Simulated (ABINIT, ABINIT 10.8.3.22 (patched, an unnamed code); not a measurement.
## Quasiparticle gap of TaAgO3 (Pm-3m) in ABINIT

Wanted: ground state, empty states, screening and self-energy for TaAgO3 (Pm-3m).

Calculated with ABINIT 10.8.3.22 (patched build); PBEsol and many-body steps on it, plane waves.

## Step 1: Starting point

The structure is cubic, space group Pm-3m (No. 221). Conventional cell: a = 3.999 Å, b = 3.999 Å, c = 3.999 Å, α = 90.00°, β = 90.00°, γ = 90.00°. Nearest to Ta lie 6 O at 2.00 Å. Nearest to Ag lie 12 O at 2.83 Å. Nearest to O lie 2 Ta at 2.00 Å. Farther neighbours and most contacts between anions are not listed.

Coordinates:

```cif
data_structure
_symmetry_space_group_name_H-M 'Pm-3m'
_symmetry_Int_Tables_number 221
_cell_length_a 3.9994
_cell_length_b 3.9994
_cell_length_c 3.9994
_cell_angle_alpha 90.000
_cell_angle_beta 90.000
_cell_angle_gamma 90.000
_cell_volume 63.97
loop_
_atom_site_label
_atom_site_type_symbol
_atom_site_symmetry_multiplicity
_atom_site_Wyckoff_symbol
_atom_site_fract_x
_atom_site_fract_y
_atom_site_fract_z
_atom_site_occupancy
Ta1 Ta 1 a 0.00000 0.00000 0.00000 1
Ag1 Ag 1 b 0.50000 0.50000 0.50000 1
O1 O 3 d 0.00000 0.00000 0.50000 1
```

The cell and positions are those that the Materials Project relaxed with its own functionals (PBE, PBE+U or r2SCAN), kept fixed. Spin-orbit coupling is left out unless a step names it.

## Step 2: Ground state

This step: ABINIT 10.8.3.22 (patched build); DFT, PBEsol, plane waves, norm-conserving pseudopotentials.

The ground-state density comes first.

Input file run.abi:

```
acell 3*1.0 Angstrom
rprim 
  3.999370000000 0.000000000000 0.000000000000
  0.000000000000 3.999370000000 0.000000000000
  0.000000000000 0.000000000000 3.999370000000
ntypat 3
znucl 73 47 8
natom 5
typat 1 2 3 3 3
xred 
  0.000000000000 0.000000000000 0.000000000000
  0.500000000000 0.500000000000 0.500000000000
  0.000000000000 0.000000000000 0.500000000000
  0.000000000000 0.500000000000 0.000000000000
  0.500000000000 0.000000000000 0.000000000000
pp_dirpath "pseudos"
pseudos "Ta.upf, Ag.upf, O.upf"
ecut 37
ngkpt 6 6 6
nshiftk 1
shiftk 0 0 0
kptopt 1
chksymbreak 0
nband 31
occopt 1
tolvrs 1e-10
nstep 60
prtwf 0
optforces 0
optstress 0
indata_prefix "in"
outdata_prefix "out"
tmpdata_prefix "tmp"
```

Run with:

```console
$ abinit run.abi > log
```

Numbers of over 12 decimals in the logs are rounded to 6 here.

Output:

```text
.Version 10.8.3.22 of ABINIT. v10.8.2 released Aug 2026.

 Symmetries : space group Pm -3 m (#221); Bravais cP (primitive cubic)
================================================================================
 Values of the parameters that define the memory need of the present run
     intxc =       0    ionmov =       0      iscf =       7    lmnmax =       8
     lnmax =       8     mgfft =      45  mpssoang =       4    mqgrid =    3001
     natom =       5  nloc_mem =       1    nspden =       1   nspinor =       1
    nsppol =       1      nsym =      48    n1xccc =    2501    ntypat =       3
    occopt =       1   xclevel =       2
-    mband =          31        mffmem =           1         mkmem =          20
       mpw =        4661          nfft =       91125          nkpt =          20
================================================================================
  Rough estimation (10% accuracy) of disk space for files :
================================================================================

--------------------------------------------------------------------------------
------------- Echo of variables that govern the present computation ------------
--------------------------------------------------------------------------------
 -outvars: echo values of preprocessed input variables --------
            acell      1.8897261259E+00  1.8897261259E+00  1.8897261259E+00 Bohr

      chksymbreak           0
             ecut      3.70000000E+01 Hartree
-          fftalg         112

              ixc     -116133
              kpt      0.00000000E+00  0.00000000E+00  0.00000000E+00
                       1.66666667E-01  0.00000000E+00  0.00000000E+00
                       3.33333333E-01  0.00000000E+00  0.00000000E+00
                       5.00000000E-01  0.00000000E+00  0.00000000E+00
                       1.66666667E-01  1.66666667E-01  0.00000000E+00
                       3.33333333E-01  1.66666667E-01  0.00000000E+00
                       5.00000000E-01  1.66666667E-01  0.00000000E+00
                       3.33333333E-01  3.33333333E-01  0.00000000E+00
                       5.00000000E-01  3.33333333E-01  0.00000000E+00
   [... 9 further rows ...]
                       5.00000000E-01  5.00000000E-01  3.33333333E-01
                       5.00000000E-01  5.00000000E-01  5.00000000E-01
         kptrlatt        6    0    0      0    6    0      0    0    6
          kptrlen      4.53462839E+01
P           mkmem          20
            natom           5
            nband          31
            ngfft          45      45      45
             nkpt          20
            nstep          60
             nsym          48
           ntypat           3
              occ      2.000000  2.000000  2.000000  2.000000  2.000000  2.000000
                       2.000000  2.000000  2.000000  2.000000  2.000000  2.000000
                       2.000000  2.000000  2.000000  2.000000  2.000000  2.000000
                       2.000000  2.000000  2.000000  2.000000  2.000000  2.000000
                       2.000000  0.000000  0.000000  0.000000  0.000000  0.000000
                       0.000000
        optforces           0
        optstress           0
            prtwf           0
            rprim      3.9993700000E+00  0.0000000000E+00  0.0000000000E+00
[...]
spgroup         221

           tolvrs      1.00000000E-10

             xred      0.0000000000E+00  0.0000000000E+00  0.0000000000E+00
[...]
znucl       73.00000   47.00000    8.00000

================================================================================

 chkinp: Checking input parameters for consistency.

================================================================================
== DATASET  1 ==================================================================
-   mpi_nproc: 1, omp_nthreads: -1 (-1 if OMP is not activated)

--- !DatasetInfo
iteration_state: {dtset: 1, }
dimensions: {natom: 5, nkpt: 20, mband: 31, nsppol: 1, nspinor: 1, nspden: 1, mpw: 4661, }
cutoff_energies: {ecut:  37.0, pawecutdg:  -1.0, }
electrons: {nelect:   5.00000000E+01, charge:   0.00000000E+00, occopt:   1.00000000E+00, tsmear:   1.00000000E-02, }

 Real(R)+Recip(G) space primitive vectors, cartesian coordinates (Bohr,Bohr^-1):
 R(1)=  7.5577140  0.0000000  0.0000000  G(1)=  0.1323151  0.0000000  0.0000000
 R(2)=  0.0000000  7.5577140  0.0000000  G(2)=  0.0000000  0.1323151  0.0000000
 R(3)=  0.0000000  0.0000000  7.5577140  G(3)=  0.0000000  0.0000000  0.1323151
 Unit cell volume ucvol=  4.3168937E+02 bohr^3
 Angles (23,13,12)=  9.00000000E+01  9.00000000E+01  9.00000000E+01 degrees

 getcut: wavevector=  0.0000  0.0000  0.0000  ngfft=  45  45  45
         ecut(hartree)=     37.000   => boxcut(ratio)=   2.12616

--- Pseudopotential description ------------------------------------------------
- Ta Generated using ONCVPSP code by D. R. Hamann
- 73.00000  13.00000  180301                  znucl, zion, pspdat
12 -116133 3 -1 1432                          pspcod,pspxc,lmax,lloc,mmax
     nproj     2     2     2     2
  pspatm : epsatm=   21.70780620
         --- l  ekb(1:nproj) -->
[...]
pspatm: atomic psp has been read  and splines computed

- Ag Generated using ONCVPSP code by D. R. Hamann
- 47.00000  19.00000  180301                  znucl, zion, pspdat
12 -116133 2 -1 1538                          pspcod,pspxc,lmax,lloc,mmax
     nproj     2     2     2     0
  pspatm : epsatm=   27.64581140
         --- l  ekb(1:nproj) -->
[...]
pspatm: atomic psp has been read  and splines computed

- O Generated using ONCVPSP code by D. R. Hamann
-  8.00000   6.00000  180301                  znucl, zion, pspdat
12 -116133 2 -1 936                           pspcod,pspxc,lmax,lloc,mmax
     nproj     2     2     1     0
  pspatm : epsatm=    6.22910120
         --- l  ekb(1:nproj) -->
[...]
2   -1.335834
 pspatm: atomic psp has been read  and splines computed

   3.40204606E+03                                ecore*ucvol(ha*bohr**3)
--------------------------------------------------------------------------------

_setup2: Arith. and geom. avg. npw (full set) are    4641.079    4641.064

================================================================================

--- !BeginCycle
iteration_state: {dtset: 1, }
solver: {iscf: 7, nstep: 60, nline: 4, wfoptalg: 0, }
tolerances: {tolvrs: 1.00E-10, }

     iter   Etot(hartree)      deltaE(h)  residm     vres2
 ETOT  1  -268.61905740041    -2.686E+02 2.208E-01 2.588E+03
 ETOT  2  -267.85341323073     7.656E-01 3.287E-02 5.525E+03
 ETOT  3  -269.49959120441    -1.646E+00 5.707E-02 2.772E+02
 ETOT  4  -269.54545780236    -4.587E-02 2.595E-02 7.358E+01
 ETOT  5  -269.54838207119    -2.924E-03 8.603E-04 3.926E+01
 ETOT  6  -269.55510573526    -6.724E-03 2.737E-02 9.143E-01
 ETOT  7  -269.55532965111    -2.239E-04 5.831E-03 1.847E-01
 ETOT  8  -269.55536541630    -3.577E-05 6.861E-04 7.071E-03
 ETOT  9  -269.55536677969    -1.363E-06 1.454E-04 1.465E-04
 ETOT 10  -269.55536679470    -1.501E-08 3.785E-05 1.693E-07
 ETOT 11  -269.55536679477    -6.810E-11 3.522E-05 2.294E-09
 ETOT 12  -269.55536679476     1.819E-12 3.696E-05 2.756E-10
 ETOT 13  -269.55536679475     1.035E-11 3.340E-05 9.690E-12

 At SCF step   13       vres2   =  9.69E-12 < tolvrs=  1.00E-10 =>converged.

--- !ResultsGS
iteration_state: {dtset: 1, }
comment   : Summary of ground state results
lattice_vectors:
- [  7.5577140,   0.0000000,   0.0000000, ]
- [  0.0000000,   7.5577140,   0.0000000, ]
- [  0.0000000,   0.0000000,   7.5577140, ]
lattice_lengths: [   7.55771,    7.55771,    7.55771, ]
lattice_angles: [ 90.000,  90.000,  90.000, ] # degrees, (23, 13, 12)
lattice_volume:   4.3168937E+02
convergence: {deltae:  1.035E-11, res2:  9.690E-12, residm:  3.340E-05, diffor:  0.000E+00, }
etotal    :  -2.69555367E+02
entropy   :   0.00000000E+00
fermie    :   2.22611329E-01
cartesian_stress_tensor: null
pressure_GPa: null
xred      :
- [  0.0000E+00,   0.0000E+00,   0.0000E+00, Ta]
- [  5.0000E-01,   5.0000E-01,   5.0000E-01, Ag]
- [  0.0000E+00,   0.0000E+00,   5.0000E-01,  O]
- [  0.0000E+00,   5.0000E-01,   0.0000E+00,  O]
- [  5.0000E-01,   0.0000E+00,   0.0000E+00,  O]
cartesian_forces: null
force_length_stats: {min: null, max: null, mean: null, }

 Integrated electronic density in atomic spheres:
 ------------------------------------------------
 Atom  Sphere_radius  Integrated_density
[...]
================================================================================

 ----iterations are completed or convergence reached----

 Mean square residual over all n,k,spin=   84.190E-09; max=  33.401E-06
 reduced coordinates (array xred) for    5 atoms
       0.000000000000      0.000000000000      0.000000000000
       0.500000000000      0.500000000000      0.500000000000
       0.000000000000      0.000000000000      0.500000000000
       0.000000000000      0.500000000000      0.000000000000
       0.500000000000      0.000000000000      0.000000000000
 rms dE/dt=  0.0000E+00; max dE/dt=  0.0000E+00; dE/dt below (all hartree)
    1       0.000000000000      0.000000000000      0.000000000000
    2       0.000000000000      0.000000000000      0.000000000000
    3       0.000000000000      0.000000000000      0.000000000000
    4       0.000000000000      0.000000000000      0.000000000000
    5       0.000000000000      0.000000000000      0.000000000000

 cartesian coordinates (angstrom) at end:
    1      0.000000     0.000000     0.000000
    2      1.999685     1.999685     1.999685
    3      0.000000     0.000000     1.999685
    4      0.000000     1.999685     0.000000
    5      1.999685     0.000000     0.000000
 length scales=  1.889726125908  1.889726125908  1.889726125908 bohr
              =  1.000000000000  1.000000000000  1.000000000000 angstroms
 prteigrs : about to open file out_EIG
 Fermi (or HOMO) energy (hartree) =   0.22261   Average Vxc (hartree)=  -0.43593
 Eigenvalues (hartree) for nkpt=  20  k points:
 kpt#   1, nband= 31, wtk=  0.00463, kpt=  0.0000  0.0000  0.0000 (reduced coord)
  -3.04547   -2.27319   -1.70627   -1.70627   -1.70627   -1.04132   -1.04132   -1.04132
  -0.43258   -0.40214   -0.40214    0.10850    0.10850    0.10850    0.16158    0.16158
   0.16477    0.16477    0.16477    0.17232    0.17232    0.17232    0.18141    0.18141
   0.18141    0.28096    0.30187    0.30187    0.30187    0.45683    0.45683
 prteigrs : prtvol=0 or 1, do not print more k-points.

--- !EnergyTerms
iteration_state     : {dtset: 1, }
comment             : Components of total free energy in Hartree
kinetic             :  1.03149105955940E+02
hartree             :  6.14443733492556E+01
xc                  : -4.99903136013554E+01
Ewald energy        : -1.83621520141871E+02
psp_core            :  7.88077327802366E+00
local_psp           : -2.03059143324089E+02
non_local_psp       : -5.35864231065620E+00
total_energy        : -2.69555366794753E+02
total_energy_eV     : -7.33497520052911E+03
band_energy         : -2.57306012290777E+01

== END DATASET(S) ==============================================================
================================================================================

 -outvars: echo values of variables after computation  --------
           etotal     -2.6955536679E+02
            nband          31
             nkpt          20
          spgroup         221
 [... the other variables as echoed above ...]

 Calculation completed.
```

It took 2.4 min on 1 MPI rank of Arm Neoverse V1, shared host; peak memory 0.12 GiB.

This step gave:

| Quantity | Value |
| --- | --- |
| total energy | -7334.9752 eV |
| gap | 1.588 eV |
| k of the valence top | 0.5, 0.5, 0 |
| k of the conduction bottom | 0, 0, 0 |
| least direct gap | 2.171 eV |

The gap is indirect, with the least direct gap 0.58 eV higher.

(Part 1 of 3 ends here.)

[Paths, hosts, dates, memory and timing lines, banners, echoed tables and standing remarks are left out of the program output.]

[Logs are printed without paths, hosts, clocks, repeated set-up lines and the standing remarks that a program may print on its own settings, such as how far it seeks lower states.]

[Runs of the session that timed out or met a known fault of the program may be left out.]

[Hosts, paths, dates, database ids (printed as entryN), source tags and the programs' standing remarks are cut or masked in the printed files.]

[G0W0 gaps are taken among the corrected bands and points alone; a level outside them can change the order at an edge.]

[Where the unnamed code stands beside ABINIT at settings called matched, ABINIT's density can come from a denser mesh and the files from another edition; pairs whose starting gaps differed by over 0.03 eV were left out, so agreement reads better than it is.]
